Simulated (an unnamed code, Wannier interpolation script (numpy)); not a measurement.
**Strain and the Hall conductivities of Pb**

Aim: follow the Hall conductivities of Pb as the cell is strained.

Method: PBEsol, plane waves, spinors with spin–orbit coupling; Wannier interpolation on the unnamed code's states.

## Step 1: Set-up

It takes space group Fm-3m (No. 225, cubic). The conventional cell has a = 4.950 Å, b = 4.950 Å, c = 4.950 Å, α = 90.00°, β = 90.00°, γ = 90.00°. Nearest to Pb lie 12 Pb at 3.50 Å.

The cell is taken from the Crystallography Open Database. 

## Step 2: The state with spin–orbit coupling, the unnamed code

Without spin–orbit coupling the spin Hall conductivity of a non-magnetic crystal vanishes, so the run uses two-component states. It also sets the energy scale for the windows of the Wannier step. A path through the zone is solved too, as a test for the model.

input.yaml reads:

```yaml
crystal:
  lattice:
    - [0.0, 2.47502, 2.47502]
    - [2.47502, 0.0, 2.47502]
    - [2.47502, 2.47502, 0.0]
  atoms:
    - { symbol: Pb, position: [0.0, 0.0, 0.0] }
kpoints:
  mp_grid: { grid: [7, 7, 7] }
  band_path:
    path:
      - [0.0, 0.0, 0.0]
      - [0.5, 0.0, 0.5]
      - [0.625, 0.25, 0.625]
      - [0.375, 0.375, 0.75]
      - [0.0, 0.0, 0.0]
      - [0.5, 0.5, 0.5]
    npoints: 15
scf:
  occupations: { method: fermi_dirac, width: 0.05 }
  n_extra_bands: 6
  max_iter: 120
hamiltonian:
  xc: pbesol
magnetization:
  noncollinear: true
  spin_orbit: true
output:
  write_bands: true
  eigenvalues: true
checkpoint:
  write: ck
```

Launch:

```
dft run input.yaml --threads 2 --pin off --max-ram 5120MiB --backend cpu --events-out ev --progress --plain --runs-dir out
```

Numbers of over 12 decimals in the logs are rounded to 6 here.

Log:

```text
scf.n_extra_bands = 6 over 14 filled bands (N_el = 14.0): the run solves 20 bands
Engine: dft, aarch64-unknown-linux-gnu
Pseudopotentials: kind: paw_fr
Pseudopotential: Pb, paw_fr, valence charge 14, recommended cutoff 420 eV (normal), Pb.paw#standard-fr
Functional definition: PBEsol
  exchange = pbesol_x
  correlation = pbesol_c
[...]
k-point 0: bands = [... 10 lower, -0.9273, -0.9273, 15.7822, 15.7822, 19.1088, 19.1088, 19.1088, 19.1088, ... 2 higher]
  k-point 1: bands = [... 10 lower, -0.5347, -0.5347, 14.1354, 14.1354, 17.0228, 17.0228, 18.6039, 18.6039, ... 2 higher]
  k-point 2: bands = [... 10 lower, 0.6310, 0.6310, 10.2966, 10.2966, 15.8928, 15.8928, 17.7768, 17.7768, ... 2 higher]
  k-point 19: bands = [... 10 lower, 4.0707, 4.0707, 8.4951, 8.4951, 9.6097, 9.6097, 12.2452, 12.2452, ... 2 higher]
[key lines of the parts left out:]
SCF converged after 7 iterations
Magnetization: |M| = 0.0000 μB,  M = (+0.0000, +0.0000, +0.0000) μB
Free energy (F): -11792.750008 eV
Fermi energy:    10.587862 eV
```

Run time: 3.6 s. Hardware: 2 threads of Arm Neoverse V1, shared host; peak memory 0.35 GiB.

Read from the output:

| Property | Result |
| --- | --- |
| Fermi energy | 10.59 eV |

The run, held to time reversal, converged; its Fermi energy lies at 10.59 eV on this program's zero.

## Step 3: The Wannier set

Hall sums need up to millions of k-points, far too many to solve directly. Wannier functions carry the Hamiltonian from a coarse mesh to any point. States in the frozen window are kept exactly on the mesh, and the wide outer window gives the s and p orbitals states to project on.

Trial orbitals: Pb 6s and Pb 6p (8 spinor functions). The windows are counted from the Fermi energy of the run before: outer to 13.5 eV above it, frozen to 1.2 eV.

input.yaml, the sections that differ from step 2:

```yaml
kpoints:
  mp_grid: { grid: [7, 7, 7] }
checkpoint:
  read: ck
output:
  wannier:
    kmesh: [5, 5, 5]
    projections: [{ species: Pb, l: s, shell: 6 }, { species: Pb, l: p, shell: 6 }]
    seedname: w
    disentanglement: { window: [-1.08, 24.11], frozen_window: [-1.08, 11.81] }
# crystal, scf, hamiltonian, magnetization: as in step 2
```

Log:

```text
[...]
Crystal: 1 atoms, lattice volume = 30.323 Å³
Basis set: ecut = 420 eV, 609 PW (Γ)
Bands: 20, of which v1, the nominal top of the filled ones, is band 14 counted from 1 (13 counted from 0)
Symmetry: 48 space group operations + 48 with time reversal
[...]
k-points: 20 of 343
Projection manifold: j_resolved (fully-relativistic pseudo-atomic orbitals)
[...]
k-point 0: bands = [... 10 lower, -0.9273, -0.9273, 15.7822, 15.7822, 19.1088, 19.1088, 19.1088, 19.1088, ... 2 higher]
  k-point 1: bands = [... 10 lower, -0.5347, -0.5347, 14.1354, 14.1354, 17.0227, 17.0227, 18.6039, 18.6039, ... 2 higher]
  k-point 2: bands = [... 10 lower, 0.6310, 0.6310, 10.2966, 10.2966, 15.8928, 15.8928, 17.7768, 17.7768, ... 2 higher]
  k-point 19: bands = [... 10 lower, 4.0707, 4.0707, 8.4951, 8.4951, 9.6097, 9.6097, 12.2452, 12.2452, ... 2 higher]
[key lines of the parts left out:]
SCF converged after 3 iterations
Magnetization: |M| = 0.0000 μB,  M = (+0.0000, +0.0000, +0.0000) μB
Free energy (F): -11792.750008 eV
Fermi energy:    10.587858 eV
```

Elapsed: 5.4 s, on 2 threads; peak memory 0.39 GiB; 9.8 s of CPU time.

The run warns that some states missed the solver's threshold; the test on the path below shows whether that reached the model.

The run wrote the overlaps, projections and energies for the next step.

## Step 4: Berry-phase sums

Now the model is summed over the zone. Several meshes show the convergence; the finer ones use the symmetry of the state to skip equivalent points.

A script picks the subspace from the projections, lowers the spread by a short descent, and takes spin and orbital operators from the orthonormalised projections. Pairs of states closer than 0.02 eV are damped in the spin and orbital sums (the key broadening serves the optics alone). Meshes are rounded to multiples of the Wannier mesh, and the results are averaged over the point group, which imposes its zeros and equalities. The tops of the windows are set anew from the energies on the Wannier mesh. 

berry.in reads:

```
seed = w
model = projections
fermi_energy = 10.58786
temperature = 100
threads = 2
electrons = 4
meshes = 35 35 35  75 75 75  110 110 110
reduce_mesh = true
outer_window = -1.08 23.52
frozen_window = -1.08 12.32
subspace_iterations = 15
spread_steps = 150
start = atomic
broadening = 0.1
bands_file = bands.tsv
path = 0 0 0  0.5 0 0.5  0.625 0.25 0.625  0.375 0.375 0.75  0 0 0  0.5 0.5 0.5
check_window = 1.5
```

Launch:

```
python berry.py berry.in
```

Log:

```text
Wannier interpolation of Berry-phase quantities

 bands 28, functions 8, k-points 125 (5 5 5), neighbours 8
 states in the outer window: 12 to 16; frozen: 2 to 6
 subspace: Omega_I = 13.2362 A^2 after 14 iterations; least singular value of the projections 4.15e-01; spread descent 12 steps; share on the trial orbitals 0.9967
 total spread 19.3755 A^2
   n      centre (A)                     spread (A^2)
   1    0.0000    0.0000    0.0000     1.6061
   2    0.0000    0.0000    0.0000     1.6061
   3    0.0000    0.0000    0.0000     2.6938
   4    0.0000    0.0000    0.0000     2.6938
   5    0.0000    0.0000    0.0000     2.6939
   6    0.0000    0.0000    0.0000     2.6939
[...]
sums are averaged over 96 operations of the point group (48 with time reversal)
 Fermi level of the model for 4 electrons at 100 K: 10.6075 eV (+20 meV from the typed one)

 bands on the path within 1.5 eV of the Fermi level: miss against the run's own, r.m.s. 171.0 meV, largest 306 meV (178 levels)
 model ready after 1 s

 anomalous Hall conductivity at the Fermi level (S/cm)
   mesh            T = 0: yz          zx          xy    |  T: yz          zx          xy       seconds   points summed
   35   35   35          0.0         0.0         0.0  |         0.0         0.0         0.0       2.6     42875
   75   75   75          0.0         0.0         0.0  |         0.0         0.0         0.0       1.0     15000
  110  110  110          0.0         0.0         0.0  |         0.0         0.0         0.0       2.5     41000
 mesh 35 35 35: spin Hall z:xy x:yz y:zx      33.5      33.5      33.5; orbital    1585.9    1585.9    1585.9; Nernst   0.000   0.000   0.000
 mesh 75 75 75: spin Hall z:xy x:yz y:zx      33.3      33.3      33.3; orbital    1584.9    1584.9    1584.9; Nernst   0.000   0.000   0.000
 mesh 110 110 110: spin Hall z:xy x:yz y:zx      33.2      33.2      33.2; orbital    1585.5    1585.5    1585.5; Nernst   0.000   0.000   0.000
 largest part removed by the averaging on the shifted mesh 35 35 35 (noise of model and mesh): ahc 0, shc 0, ohc 2

 at the Fermi level, T = 100 K: states below 4.000, density of states 0.523 /eV a cell
[...]
plasma energies xx yy zz (eV):    9.407    9.407    9.407
[...]
spin Hall conductivity ((hbar/e) S/cm); rows current, columns field
   x         0.0        0.0        0.0
             0.0        0.0       33.2
             0.0      -33.2        0.0
   y         0.0        0.0      -33.2
             0.0        0.0        0.0
            33.2        0.0        0.0
   z         0.0       33.2        0.0
           -33.2        0.0        0.0
             0.0        0.0        0.0
 orbital (atom-centred) Hall conductivity ((hbar/e) S/cm); rows current, columns field
   x         0.0        0.0        0.0
             0.0        0.0     1585.5
             0.0    -1585.5        0.0
   y         0.0        0.0    -1585.5
             0.0        0.0        0.0
          1585.5        0.0        0.0
   z         0.0     1585.5        0.0
         -1585.5        0.0        0.0
             0.0        0.0        0.0
[...]
done after 8 s
```

It took 7.9 s on 2 threads; peak memory 0.12 GiB; 14 s of CPU time.

The model misses the run's bands near the Fermi energy by more than 50 meV r.m.s. or 400 meV, so its sums are not taken as properties.

Read from the output:

| Quantity | Value |
| --- | --- |
| least singular value of the projections | 0.4146 |
| miss along the path near the Fermi energy, r.m.s. | 0.1710 eV |
| miss along the path near the Fermi energy, largest | 0.3059 eV |

## Step 5: The state with spin–orbit coupling, the unnamed code

The cell is changed (volume strain +0.060, counted from the unstrained cell), and the chain is run anew.

The cell differs from the one that the last finished run ended in (a 3.500 → 3.569 Å, b 3.500 → 3.569 Å, c 3.500 → 3.569 Å).

input.yaml, the sections that differ from step 3:

```yaml
crystal:
  lattice:
    - [0.0, 2.52356213, 2.52356213]
    - [2.52356213, 0.0, 2.52356213]
    - [2.52356213, 2.52356213, 0.0]
  atoms:
    - { symbol: Pb, position: [0.0, 0.0, 0.0] }
kpoints:
  mp_grid: { grid: [7, 7, 7] }
  band_path:
    path:
      - [0.0, 0.0, 0.0]
      - [0.5, 0.0, 0.5]
      - [0.625, 0.25, 0.625]
      - [0.375, 0.375, 0.75]
      - [0.0, 0.0, 0.0]
      - [0.5, 0.5, 0.5]
    npoints: 15
output:
  write_bands: true
  eigenvalues: true
checkpoint:
  write: ck
# scf, hamiltonian, magnetization: as in step 3
```

Launch:

```
dft run input.yaml --threads 2 --pin off --max-ram 5120MiB --backend cpu --events-out ev --progress --plain --runs-dir out
```

Log:

```text
[...]
Crystal: 1 atoms, lattice volume = 32.142 Å³
Basis set: ecut = 420 eV, 609 PW (Γ)
Bands: 20, of which v1, the nominal top of the filled ones, is band 14 counted from 1 (13 counted from 0)
Symmetry: 48 space group operations + 48 with time reversal
[...]
k-points: 20 of 343
Projection manifold: j_resolved (fully-relativistic pseudo-atomic orbitals)
[...]
k-point 0: bands = [... 10 lower, -1.3807, -1.3807, 14.5475, 14.5475, 17.8111, 17.8111, 17.8111, 17.8111, ... 2 higher]
  k-point 1: bands = [... 10 lower, -1.0122, -1.0122, 13.0234, 13.0234, 15.8018, 15.8018, 17.3379, 17.3379, ... 2 higher]
  k-point 2: bands = [... 10 lower, 0.0716, 0.0716, 9.4258, 9.4258, 14.7171, 14.7171, 16.5621, 16.5621, ... 2 higher]
  k-point 19: bands = [... 10 lower, 3.1632, 3.1632, 7.7871, 7.7871, 8.8830, 8.8830, 11.3816, 11.3816, ... 2 higher]
[key lines of the parts left out:]
SCF converged after 7 iterations
Magnetization: |M| = 0.0000 μB,  M = (+0.0000, +0.0000, +0.0000) μB
Free energy (F): -11792.734230 eV
Fermi energy:    9.778554 eV
```

Elapsed: 3.9 s, on 2 threads; peak memory 0.35 GiB.

Numbers from this step:

```
Fermi energy : 9.779 eV
```

The run, held to time reversal, converged; its Fermi energy lies at 9.78 eV on this program's zero.

## Step 6: Wannier functions

The Wannier step is made anew for this run.

Trial orbitals: Pb 6s and Pb 6p (8 spinor functions). The windows are counted from the Fermi energy of the run before: outer to 13.0 eV above it, frozen to 1.2 eV.

input.yaml, the sections that differ from step 5:

```yaml
kpoints:
  mp_grid: { grid: [7, 7, 7] }
checkpoint:
  read: ck
output:
  wannier:
    kmesh: [5, 5, 5]
    projections: [{ species: Pb, l: s, shell: 6 }, { species: Pb, l: p, shell: 6 }]
    seedname: w
    disentanglement: { window: [-1.53, 22.81], frozen_window: [-1.53, 10.96] }
# crystal, scf, hamiltonian, magnetization: as in step 5
```

Log:

```text
[...]
Crystal: 1 atoms, lattice volume = 32.142 Å³
Basis set: ecut = 420 eV, 609 PW (Γ)
Bands: 20, of which v1, the nominal top of the filled ones, is band 14 counted from 1 (13 counted from 0)
Symmetry: 48 space group operations + 48 with time reversal
[...]
k-points: 20 of 343
Projection manifold: j_resolved (fully-relativistic pseudo-atomic orbitals)
[...]
k-point 0: bands = [... 10 lower, -1.3807, -1.3807, 14.5475, 14.5475, 17.8111, 17.8111, 17.8111, 17.8111, ... 2 higher]
  k-point 1: bands = [... 10 lower, -1.0122, -1.0122, 13.0234, 13.0234, 15.8018, 15.8018, 17.3379, 17.3379, ... 2 higher]
  k-point 2: bands = [... 10 lower, 0.0716, 0.0716, 9.4258, 9.4258, 14.7171, 14.7171, 16.5621, 16.5621, ... 2 higher]
  k-point 19: bands = [... 10 lower, 3.1632, 3.1632, 7.7871, 7.7871, 8.8830, 8.8830, 11.3816, 11.3816, ... 2 higher]
[key lines of the parts left out:]
SCF converged after 3 iterations
Magnetization: |M| = 0.0000 μB,  M = (+0.0000, +0.0000, +0.0000) μB
Free energy (F): -11792.734230 eV
Fermi energy:    9.778554 eV
```

Elapsed: 5.8 s, on 2 threads; peak memory 0.4 GiB; 11 s of CPU time.

The run warns that some states missed the solver's threshold; the test on the path below shows whether that reached the model.

The run wrote the overlaps, projections and energies for the next step.

## Step 7: Sums over the zone

The script again builds its own model from the overlaps and sums it.

berry.in reads:

```
seed = w
model = projections
fermi_energy = 9.77855
temperature = 100
threads = 2
electrons = 4
meshes = 35 35 35  70 70 70  110 110 110
reduce_mesh = true
outer_window = -1.53 22.25
frozen_window = -1.53 11.46
subspace_iterations = 15
spread_steps = 150
start = atomic
broadening = 0.1
bands_file = bands.tsv
path = 0 0 0  0.5 0 0.5  0.625 0.25 0.625  0.375 0.375 0.75  0 0 0  0.5 0.5 0.5
check_window = 1.5
```

Launch:

```
python berry.py berry.in
```

Log:

```text
Wannier interpolation of Berry-phase quantities

 bands 28, functions 8, k-points 125 (5 5 5), neighbours 8
 states in the outer window: 12 to 16; frozen: 2 to 6
 subspace: Omega_I = 13.4260 A^2 after 14 iterations; least singular value of the projections 4.40e-01; spread descent 12 steps; share on the trial orbitals 0.9969
 total spread 19.6006 A^2
   n      centre (A)                     spread (A^2)
   1    0.0000    0.0000    0.0000     1.6043
   2    0.0000    0.0000    0.0000     1.6043
   3    0.0000    0.0000    0.0000     2.7319
   4    0.0000    0.0000    0.0000     2.7319
   5    0.0000    0.0000    0.0000     2.7320
   6    0.0000    0.0000    0.0000     2.7320
[...]
sums are averaged over 96 operations of the point group (48 with time reversal)
 Fermi level of the model for 4 electrons at 100 K: 9.7626 eV (-16 meV from the typed one)

 bands on the path within 1.5 eV of the Fermi level: miss against the run's own, r.m.s. 160.3 meV, largest 292 meV (190 levels)
 model ready after 1 s

 anomalous Hall conductivity at the Fermi level (S/cm)
   mesh            T = 0: yz          zx          xy    |  T: yz          zx          xy       seconds   points summed
   35   35   35          0.0         0.0         0.0  |         0.0         0.0         0.0       2.8     42875
   70   70   70          0.0         0.0         0.0  |         0.0         0.0         0.0       0.9     13000
  110  110  110          0.0         0.0         0.0  |         0.0         0.0         0.0       2.5     41000
 mesh 35 35 35: spin Hall z:xy x:yz y:zx      18.4      18.4      18.4; orbital    1538.3    1538.3    1538.3; Nernst   0.000   0.000   0.000
 mesh 70 70 70: spin Hall z:xy x:yz y:zx      17.9      17.9      17.9; orbital    1543.0    1543.0    1543.0; Nernst   0.000   0.000   0.000
 mesh 110 110 110: spin Hall z:xy x:yz y:zx      18.3      18.3      18.3; orbital    1540.2    1540.2    1540.2; Nernst   0.000   0.000   0.000
 largest part removed by the averaging on the shifted mesh 35 35 35 (noise of model and mesh): ahc 0, shc 0, ohc 4

 at the Fermi level, T = 100 K: states below 4.000, density of states 0.508 /eV a cell
[...]
plasma energies xx yy zz (eV):    8.511    8.511    8.511
[...]
spin Hall conductivity ((hbar/e) S/cm); rows current, columns field
   x         0.0        0.0        0.0
             0.0        0.0       18.3
             0.0      -18.3        0.0
   y         0.0        0.0      -18.3
             0.0        0.0        0.0
            18.3        0.0        0.0
   z         0.0       18.3        0.0
           -18.3        0.0        0.0
             0.0        0.0        0.0
 orbital (atom-centred) Hall conductivity ((hbar/e) S/cm); rows current, columns field
   x         0.0        0.0        0.0
             0.0        0.0     1540.2
             0.0    -1540.2        0.0
   y         0.0        0.0    -1540.2
             0.0        0.0        0.0
          1540.2        0.0        0.0
   z         0.0     1540.2        0.0
         -1540.2        0.0        0.0
             0.0        0.0        0.0
[...]
done after 8 s
```

The job ended after 8 s (2 threads; peak memory 0.12 GiB; 14 s of CPU time).

The model misses the run's bands near the Fermi energy by more than 50 meV r.m.s. or 400 meV, so its sums are not taken as properties.

Read from the output:

```yaml
least_singular_value_of_the_projections: 0.4401
miss_along_the_path_near_the_fermi_energy_r_m_s: 0.1603 eV
miss_along_the_path_near_the_fermi_energy_largest: 0.2917 eV
```

## Step 8: SCF on spinors, the unnamed code

The cell is changed (axial strain +0.040, counted from the unstrained cell), and the chain is run anew.

The cell differs from the one that the last finished run ended in (a 3.569 → 3.538 Å, b 3.569 → 3.538 Å, c 3.569 → 3.432 Å, α 60.0 → 61.0°, β 60.0 → 61.0°, γ 60.0 → 58.0°).

input.yaml, the sections that differ from step 6:

```yaml
crystal:
  lattice:
    - [0.0, 2.42695678, 2.5740208]
    - [2.42695678, 0.0, 2.5740208]
    - [2.42695678, 2.42695678, 0.0]
  atoms:
    - { symbol: Pb, position: [0.0, 0.0, 0.0] }
kpoints:
  mp_grid: { grid: [7, 7, 7] }
  band_path:
    path:
      - [0.0, 0.0, 0.0]
      - [0.0, 0.5, 0.5]
      - [0.25, 0.75, 0.5]
      - [0.0, 0.5, 0.0]
      - [0.0, 0.0, 0.0]
      - [0.5, 0.5, 0.0]
    npoints: 15
output:
  write_bands: true
  eigenvalues: true
checkpoint:
  write: ck
# scf, hamiltonian, magnetization: as in step 6
```

Launch:

```
dft run input.yaml --threads 2 --pin off --max-ram 5120MiB --backend cpu --events-out ev --progress --plain --runs-dir out
```

Log:

```text
[...]
Crystal: 1 atoms, lattice volume = 30.323 Å³
Basis set: ecut = 420 eV, 569 PW (Γ)
Bands: 20, of which v1, the nominal top of the filled ones, is band 14 counted from 1 (13 counted from 0)
Symmetry: 16 space group operations + 16 with time reversal
[...]
k-points: 40 of 343
Projection manifold: j_resolved (fully-relativistic pseudo-atomic orbitals)
[...]
k-point 0: bands = [... 10 lower, -0.9290, -0.9290, 15.7780, 15.7780, 19.0796, 19.0796, 19.1541, 19.1541, ... 2 higher]
  k-point 1: bands = [... 10 lower, -0.5358, -0.5358, 14.1366, 14.1366, 17.0124, 17.0124, 18.6032, 18.6032, ... 2 higher]
  k-point 2: bands = [... 10 lower, 0.6317, 0.6317, 10.3027, 10.3027, 15.8162, 15.8162, 17.8060, 17.8060, ... 2 higher]
  k-point 39: bands = [... 10 lower, 3.7831, 3.7831, 7.3438, 7.3438, 11.1943, 11.1943, 13.6665, 13.6665, ... 2 higher]
[key lines of the parts left out:]
SCF converged after 7 iterations
Magnetization: |M| = 0.0000 μB,  M = (+0.0000, +0.0000, +0.0000) μB
Free energy (F): -11792.743416 eV
Fermi energy:    10.725372 eV
```

It took 4.8 s on 2 threads; peak memory 0.37 GiB.

Numbers from this step:

```yaml
fermi_energy: 10.73 eV
```

The run, held to time reversal, converged; its Fermi energy lies at 10.73 eV on this program's zero.

(Part 1 of 2 ends here.)

[Logs and program files are shortened in this print: banners, set-up blocks, solver, clock and traceback lines can be left out without a mark of their own.]

[Logs are printed without paths, hosts, clocks, repeated set-up lines and the standing remarks that a program may print on its own settings, such as how far it seeks lower states.]

[Hosts, paths, dates, database ids (printed as entryN), source tags and the programs' standing remarks are cut or masked in the printed files.]

[Where a cell is said to come from a database of computed structures, the database is the Materials Project.]

[Lattice constants of own cells that a recipe calls measured were typed without a cited source.]
